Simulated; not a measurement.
# V_La in LiLaO2 (P2_1/c), charge +1, part 2 of 3

Aim: the structure, spin and electronic states of V_La in LiLaO2 (P2_1/c) with charge +1. The model is a cell of 64 host atoms with 1 La taken out.

Plane-wave PAW DFT, PBEsol and r2SCAN; relaxation and single points of a defect supercell at fixed charge in a uniform background.

So far: Starting point; Relaxing the atoms, PBEsol.

### Step 2. Relaxing the atoms, PBEsol (continued)

Level of this step: plane-wave PAW DFT, PBEsol; relaxation of all atoms of a defect supercell at fixed charge in a uniform background.

Relaxation path:

| step | energy less that of the first step (eV) | largest force component (eV/Å) |
| --- | --- | --- |
| 1 | 0.0000 | 1.2013 |
| 2 | -1.3881 | 0.8788 |
| 3 | -2.0061 | 0.3301 |
| 4 | -2.1196 | 0.1419 |
| 5 | -2.1859 | 0.1713 |
| 6 | -2.2172 | 0.0891 |
| 7 | -2.2357 | 0.0667 |
| 8 | -2.2560 | 0.0570 |
| 9 | -2.2595 | 0.0891 |
| 10 | -2.2702 | 0.0881 |
| 11 | -2.2771 | 0.0509 |
| 12 | -2.2859 | 0.0283 |
| 13 | -2.2862 | 0.0412 |
| 14 | -2.2875 | 0.0139 |
| 15 | -2.2875 | 0.0139 |

The atoms that moved most (Å, from the sites as typed, ahead of the random displacement, the mean shift of all atoms taken out):

| atom | dx | dy | dz | length |
| --- | --- | --- | --- | --- |
| Li7 | 0.351 | -0.982 | 0.006 | 1.043 |
| Li12 | -0.132 | -0.077 | -0.620 | 0.639 |
| Li5 | -0.187 | 0.021 | -0.520 | 0.553 |
| Li4 | 0.118 | 0.074 | 0.440 | 0.461 |
| O48 | -0.109 | 0.032 | -0.363 | 0.381 |
| O33 | 0.266 | -0.156 | -0.052 | 0.313 |
| Li1 | 0.240 | -0.055 | -0.102 | 0.266 |
| O62 | -0.100 | 0.182 | 0.132 | 0.246 |

The largest force component ends at 0.0139 eV/Å, within the tolerance of 0.02 eV/Å. The energy fell by 2.29 eV, counted from the randomly displaced start.

Neighbours of the ideal centre at the end:

| atom | distance (Å) |
| --- | --- |
| Li7 | 1.715 |
| O60 | 2.610 |
| O56 | 2.615 |
| O45 | 2.661 |
| O39 | 2.687 |
| O40 | 2.694 |
| Li1 | 2.707 |
| O33 | 2.786 |
| O48 | 2.826 |

### Step 3. Single point on the relaxed structure

The relaxed structure is kept and the sampling changed to a 2×2×2 shifted mesh. This run also reports how far each state near the gap is spread, and the spin density at the nuclei.

The sampling is now a 2×2×2 shifted mesh.

Input file qp1_M2.point/input.yaml:

```yaml
crystal:
  checkpoint: "../qp1_M2.relax.run"
  host: checkpoint
total_charge: 1
basis:
  ecutwfc: 420
  xc_grid: 2
hamiltonian:
  xc: pbesol
kpoints:
  mp_grid: { grid: [2, 2, 2], shift: [0.5, 0.5, 0.5] }
magnetization:
  spin_polarized: true
  initial_magnetization: 2
  spin_locking: { lock_magnetization: hard }
scf:
  occupations: { method: fermi_dirac, width: 0.01 }
  max_iter: 80
output:
  forces: true
  eigenvalues: true
  charged_corrections:
    epsilon: [4.5, 4.58, 4.51]
    static_epsilon: [[20.94, 0.0, 1.74], [0.0, 19.87, 0.0], [1.74, 0.0, 23.55]]
    defect_position: [0.313469, 0.497877, 0.614032]
  eigenstates: { localisation: true }
  populations: true
  efg: {}
  band_densities: [{ bands: [v1, v1] }, { bands: [c1, c1] }]
  write_density: true
  write_potential: true
  volumetric_format: npy
checkpoint:
  read: "../qp1_M2.relax.run"
  write: "../qp1_M2.point.run"
  compress: false
  write_wavefunctions: false
  write_every: 100000
```

Command:

```bash
dft run input.yaml --threads 4 --pin off --max-ram 14131MiB --backend cpu --events-out ev --progress --plain --runs-dir out
```

Numbers of over 12 decimals in the logs are rounded to 6 here.

Log:

```text
[...]
crystal.checkpoint: the structure is that of <dir>, a `relax` run, at its step 15: its result, under pbesol at a charge of 1 e; 63 atoms read, 0 with a starting moment; crystal.structure_sha256 for this input is
La: projections on atomic orbitals take those of the free atom [Kr 4d10] 4f0 5s2 5p6 5d1 6s2, of charge +0.00 (hamiltonian.pseudopotentials.projection_atoms); the dataset's partial waves leave at most 1.9e-5 of an orbital's norm unspanned inside its sphere
La: output.efg is read without spin–orbit coupling, which moves field gradients at and beside such atoms by some per cent and up to a factor of two; PAW files take it under magnetization.noncollinear and magnetization.spin_orbit
[...]
Crystal: 63 atoms, lattice volume = 819.245 Å³
Basis set: ecut = 420 eV, 16015 PW (Γ), exchange–correlation on 150×128×150 points (8 copies of the dense FFT grid, shifted against one another)
Bands: 266, of which v1, the nominal top of the filled ones, is band 202 counted from 1 (201 counted from 0)
Symmetry: 1 space group operations
[...]
k-points: 4 of 8 (time reversal used)
[...]
Starting moments: Σ|m| = 2 μB on 63 of 63 sites; this step starts from the density that it was given
[...]
SCF iter   1: F=—  HF=-113711.666980 eV  |F-HF|=—  |Δ(HF+E_count)|=         —  Δρ=2.21e-3 (↑1.47e-3 ↓2.21e-3)  dr2=4.91e-2  dr2_m=1.30e-2  M=2.000 μB ∫|m|=3.288 μB  β_m=0.30  ethr=1.22e-5  ⟨swp⟩=11.2  Hψ=14628  notcnv=0  defer=10
[...]
spin=Collinear: Kerker preconditioning applied to the charge; magnetization (m = ρ↑ − ρ↓) channel mixes plain (no charge-response kernel on spin).
SCF iter   2: F=—  HF=-113711.664147 eV  |F-HF|=—  |Δ(HF+E_count)|=   2.83e-3  Δρ=1.34e-3 (↑1.01e-3 ↓1.34e-3)  dr2=9.46e-3  dr2_m=6.32e-3  M=2.000 μB ∫|m|=3.269 μB  β_m=0.44  ethr=1.22e-5  ⟨swp⟩=3.4  Hψ=2613  notcnv=0  defer=11
[...]
SCF iter  18: F=-113711.665826 eV  HF=-113711.665826 eV  |F-HF|=6.75e-9  |Δ(HF+E_count)|=   1.53e-9  Δρ=5.45e-7 (↑3.48e-7 ↓5.45e-7)  dr2=9.24e-9  dr2_m=5.85e-10  M=2.000 μB ∫|m|=3.193 μB  ethr=1.18e-11  ⟨swp⟩=7.0  Hψ=9640  notcnv=0
SCF 1 converged in 18 iterations: F = -113711.665826 eV  dr2 = 9.24e-9
[...]
SCF converged after 18 iterations
Stability checked in part: among states of this total moment the steps that led to this state did not find it unstable. No probe was made; neither looks for a lower state of another moment (fixed_total_moment; see scf.lower_state_search)
Magnetization: 2.0000 μB (203.0000 up, 201.0000 down)
Absolute magnetization: 3.2064 μB (∫|ρ↑−ρ↓|, with the PAW one-centre terms)
[...]
Per-site moments (μB) at R_I (Å): [(-0.00010157, 0.749888), (-0.000301562, 0.796959), (-0.000477934, 0.779254), [... 60 left out ...]
Free energy (F): -113711.665826 eV
[...]
Internal energy: -113711.657999 eV  (E = F + TS)
E sigma→0 (E₀):  -113711.661912 eV
Entropy (-TS):   -0.007826 eV (-0.124 meV/atom)
Fermi energy:    7.811371 (↑ 7.803616, ↓ 7.811371) eV
[...]
--- Forces (eV/Å), atoms counted from 1 ---
  atom   1  Li     0.00211013    -0.02872077    -0.00515262
  atom   2  Li     0.00432192     0.00230676    -0.01333083
  [... 4 atoms left out ...]
  atom   7  Li    -0.01321210    -0.00486003    -0.00776914
  [... 25 atoms left out ...]
  atom  33  O     -0.03053539     0.03491528     0.02267481
  [... 5 atoms left out ...]
  atom  39  O     -0.01450573    -0.05130914    -0.05197723
  atom  40  O     -0.02508471     0.02806459     0.02316550
  [... 4 atoms left out ...]
  atom  45  O     -0.03939839     0.02288740    -0.01801934
  [... 2 atoms left out ...]
  atom  48  O      0.01341234     0.03091378     0.00652717
  [... 7 atoms left out ...]
  atom  56  O      0.00467383     0.02749471    -0.00440143
  [... 3 atoms left out ...]
  atom  60  O      0.00951977     0.01961050    -0.00500645
  [... 3 atoms left out ...]
  max |Σ_I F_I| component: 2.87e-5 eV/Å
--- PAW observables at the nuclei: V_zz in 10²¹ V/m², potentials from the cell's mean, atoms counted from 1 ---
  atom   1  Li V_zz =    -0.282490   η = 0.3762   by run symmetry: allowed
            electrostatic potential = -173.704042 V   contact ρ = 93.141848 e/Å³   contact ρ_s (e/Å³): all electrons -0.007778, valence -0.007549
  atom   2  Li V_zz =    -0.185116   η = 0.4310   by run symmetry: allowed
[...]
atom   7  Li V_zz =    +0.330358   η = 0.7744   by run symmetry: allowed
[...]
atom  33  O  V_zz =    +3.976953   η = 0.3737   by run symmetry: allowed
[...]
atom  39  O  V_zz =    -1.275503   η = 0.3072   by run symmetry: allowed
[...]
atom  40  O  V_zz =    +2.274999   η = 0.6152   by run symmetry: allowed
[...]
atom  45  O  V_zz =    +4.973582   η = 0.0128   by run symmetry: allowed
[...]
atom  48  O  V_zz =    -1.471324   η = 0.4320   by run symmetry: allowed
[...]
atom  56  O  V_zz =    -1.847757   η = 0.4049   by run symmetry: allowed
[...]
atom  60  O  V_zz =    -2.951739   η = 0.4715   by run symmetry: allowed
[...]
--- Charged-cell corrections in eV (Makov–Payne, q = +1.000 e, ε = [4.500, 4.580, 4.510] of the electrons, [[20.940, 0.000, 1.740], [0.000, 19.870, 0.000], [1.740, 0.000, 23.550]] with the ions) ---
[...]
F Makov-Payne    = n/a  (the rows are of the electrons' constant alone; dft place-levels tells what screens the charge)
[...]
--- Band table (eV; the first three rows and the last of 8) ---
[...]
[... further k-points left out ...]
--- Löwdin populations: 63 sites ---
  site symbol       q [e]    m [muB]
     0     Li      2.2533    -0.0024
     1     Li      2.2474    -0.0006
  [... 4 atoms left out ...]
     6     Li      2.2308    -0.0008
  [... 25 atoms left out ...]
    32      O      6.6537    -0.1168
  [... 5 atoms left out ...]
    38      O      6.6623     0.1034
    39      O      6.6423    -0.0454
  [... 4 atoms left out ...]
    44      O      6.6321     0.2457
  [... 2 atoms left out ...]
    47      O      6.7741     0.0923
  [... 7 atoms left out ...]
    55      O      6.8121     0.0605
  [... 3 atoms left out ...]
    59      O      6.6752     0.2875
  [... 3 atoms left out ...]
  spilling = 0.004325 (of n_electrons = 404.000000)
--- Band densities, each state counted as filled ---
  window                                       electrons  max residual (eV)  cut levels
  bands: [v1, v1]                    1.000000 + 1.000000             2.2e-7           0
  bands: [c1, c1]                    1.000000 + 1.000000             3.5e-5           0
```

Elapsed: 4.2 min, on 4 threads of Arm Neoverse V1, shared host; peak memory 4.6 GiB.

Under PBEsol at a 2×2×2 shifted mesh the largest force component on this structure is 0.10 eV/Å, so it isn't at rest in these settings.

States next to the filling edge at the first k-point, on the run's own zero (eigenstates.tsv). The participation number counts the atoms that a state is spread over, of 63; bands count from 0.

| spin | band | energy (eV) | occupation | participation | largest share on | share |
| --- | --- | --- | --- | --- | --- | --- |
| down | 195 | 7.635 | 1.00 | 31.1 | O62 | 0.07 |
| down | 196 | 7.647 | 1.00 | 29.6 | O50 | 0.08 |
| down | 197 | 7.671 | 1.00 | 27.2 | O38 | 0.09 |
| down | 198 | 7.725 | 1.00 | 22.8 | O48 | 0.13 |
| down | 199 | 7.762 | 0.99 | 32.0 | O48 | 0.06 |
| down | 200 | 7.774 | 0.98 | 28.2 | O60 | 0.11 |
| down | 201 | 7.846 | 0.03 | 23.8 | O60 | 0.11 |
| down | 202 | 7.900 | 0.00 | 23.8 | O45 | 0.13 |
| down | 203 | 7.947 | 0.00 | 22.8 | O60 | 0.10 |
| down | 204 | 12.120 | 0.00 | 32.1 | La17 | 0.08 |
| down | 205 | 12.179 | 0.00 | 35.4 | La19 | 0.06 |
| up | 197 | 7.568 | 1.00 | 30.2 | O55 | 0.06 |
| up | 198 | 7.626 | 1.00 | 31.5 | O63 | 0.05 |
| up | 199 | 7.663 | 1.00 | 27.4 | O49 | 0.08 |
| up | 200 | 7.675 | 1.00 | 30.3 | O52 | 0.07 |
| up | 201 | 7.684 | 1.00 | 25.3 | O48 | 0.09 |
| up | 202 | 7.732 | 1.00 | 33.2 | O41 | 0.05 |
| up | 203 | 7.900 | 0.00 | 12.4 | O61 | 0.18 |
| up | 204 | 12.114 | 0.00 | 32.1 | La17 | 0.08 |
| up | 205 | 12.176 | 0.00 | 35.4 | La29 | 0.06 |
| up | 206 | 12.230 | 0.00 | 33.6 | La26 | 0.07 |
| up | 207 | 12.273 | 0.00 | 30.0 | La30 | 0.08 |

Valence electrons by atom (Löwdin), nearest atoms first, with the excess over far atoms of the same element, which can also hold differences between inequivalent host sites (the log counts sites from 0):

| atom | distance from the centre (Å) | electrons | excess |
| --- | --- | --- | --- |
| Li7 | 1.71 | 2.231 | -0.027 |
| O60 | 2.61 | 6.675 | 0.030 |
| O56 | 2.62 | 6.812 | 0.167 |
| O45 | 2.66 | 6.632 | -0.013 |
| O39 | 2.69 | 6.662 | 0.017 |
| O40 | 2.69 | 6.642 | -0.003 |
| Li1 | 2.71 | 2.253 | -0.004 |
| O33 | 2.79 | 6.654 | 0.009 |

The largest moments in the atoms' spheres: O60 0.23, O45 0.21, O61 -0.16, O43 0.15, O50 0.12, O32 0.11 μB.

Contact couplings A = (2/3) μ0 ge μB gN μN ρs / (2S h), for each element's most abundant magnetic isotope:

| atom | isotope | distance from the centre (Å) | contact spin density (e/Å³) | A (MHz) |
| --- | --- | --- | --- | --- |
| La26 | 139La | 3.85 | -0.285 | -13.4 |
| La20 | 139La | 4.81 | -0.165 | -7.8 |
| La19 | 139La | 5.80 | -0.126 | -6.0 |
| La24 | 139La | 3.78 | -0.114 | -5.4 |
| La31 | 139La | 4.90 | -0.110 | -5.2 |
| La28 | 139La | 4.90 | 0.0915 | 4.3 |
| O60 | 17O | 2.61 | 0.0875 | -3.9 |
| O45 | 17O | 2.66 | 0.0801 | -3.6 |
| O61 | 17O | 4.79 | -0.0744 | 3.3 |
| O43 | 17O | 5.06 | 0.0640 | -2.9 |

Spin density in the ac plane at fractional y = 0.498, through the centre, with atoms of Li and La and O within 0.45 Å of it.

Ten even steps from '0' (-0.12 e/Å³) to '9' (0.12 e/Å³), each cell a mean:
```
5555555555555555555555555555555
5555555555555555555555566555555
5555555555442455555555699655555
5555555554432455555555576555555
5555555554444455555555555555555
5555555554444555555555555555555
5554444555555555555555555555555
5432444555555555555555555555555
5300444555555555555555576555555
4323445555555555555555566555555
5444455555555555555555555555555
5555555555555555555555555555555
5555555555555555555555555555555
5555555665545555555555555555555
5555557965445555555555555555655
5555568965445555555555555556755
5445556655555555555555555555555
5545555555555555555555555555555
5544555555555555555555555555555
5555445555555555544555555555555
5555555686555555431355555555555
5555555775555554433455555555555
5555555555555555444555555555555
5555555555555555555555554555555
```
Columns run along a (11.0 Å), rows up along c (11.0 Å). Atoms in or near the plane, at fractional coordinates: Li at (0.44, 0.71), La at (0.82, 0.12), La at (0.19, 0.88), La at (0.69, 0.39), O at (0.62, 0.16), O at (0.38, 0.85), O at (0.87, 0.33), O at (0.74, 0.86).

Valence density in the ac plane at fractional y = 0.498, through the centre, with atoms of Li and La and O within 0.45 Å of it. It is the smooth field of the valence electrons, not physical close to the nuclei.

Ten even steps from '_' (0.0 e/Å³) to '@' (4.1 e/Å³), each cell a mean:
```
__________..::::..______________________________....__________
________::----==--..__..----::______________..--==--..________
______::----------....++@@%%::______________::####--__________
______::==------..__::++##==..______________::==--..__________
______..----::..____......____________________________________
________..__________________----______________________________
______..__________________::##--______________________________
__..----..__________________________________..::::..__________
..--++==..________________________________..--**==..__________
..::--..__________________________________..==++--..__________
__________________________________________......______________
____________________________________________..________________
________________________________________..::::::..____________
______________....____________________::--------::____........
____________::==--..________________..----------..__..++##==..
__________..--==::__________________..--------::__..--%%%%--..
__________......____________________..::::::..______::--::..__
______________________________________________________________
______________________________________....________......______
______________......______________..==++--..____::------..____
____________..==++--..__________..==@@%%--....::--------::____
____________::++++::____________..--++--..__..----------..____
____________..::..________________....______..------::..______
______________________________________________......__________
```
Columns run along a (11.0 Å), rows up along c (11.0 Å). Atoms in or near the plane, at fractional coordinates: Li at (0.44, 0.71), La at (0.82, 0.12), La at (0.19, 0.88), La at (0.69, 0.39), O at (0.62, 0.16), O at (0.38, 0.85), O at (0.87, 0.33), O at (0.74, 0.86).

Electrostatic potential energy in the ac plane at fractional y = 0.498, through the centre, with atoms of Li and La and O within 0.45 Å of it. With pseudopotentials it is smooth inside the atoms' cores, unlike the true potential.

Ten even steps from '0' (-32 eV) to '9' (14 eV), each cell a mean:
```
9998753357899999999999988899999
9987300016886589999999964699999
9974035017840179999999721599999
9872011158842599999999756999999
9874113689988988899999999999999
8887778899999744799999999999988
8999999999998534899999999998767
9866999999998668999999988998668
9535999999999999999999634899889
9768999999999999888999436999999
9999999999999999888999889999999
9999999999999999889988778899999
9999999999999999998763236899999
9999999999999999997400004799889
9999997469999999985016105884249
9999995479999999984001047961169
9999998899999999986323579986799
9999999999999888888778899988899
9999999999998668999899988656789
9999999988997678985369873101479
9999998536998889940169720320379
9999997338999999954688501411689
9999998889999999999998510025899
9999988888999999999998765678999
```
Columns run along a (11.0 Å; values clipped at the 3rd and 97th percentile), rows up along c (11.0 Å). Atoms in or near the plane, at fractional coordinates: Li at (0.44, 0.71), La at (0.82, 0.12), La at (0.19, 0.88), La at (0.69, 0.39), O at (0.62, 0.16), O at (0.38, 0.85), O at (0.87, 0.33), O at (0.74, 0.86).

(Continued in part 3 of 3.)

[Logs are printed without paths, hosts, clocks, repeated set-up lines and the standing remarks that a program may print on its own settings, such as how far it seeks lower states.]

[Hosts, paths, dates, database ids (printed as entryN), source tags and the programs' standing remarks are cut or masked in the printed files.]

[A defect's name tells the site on which it was built; relaxed atoms can leave that site.]

[For some hosts the program warned that the k-mesh of the response run may be too coarse for force constants and the static dielectric constant; such warnings are not shown here.]
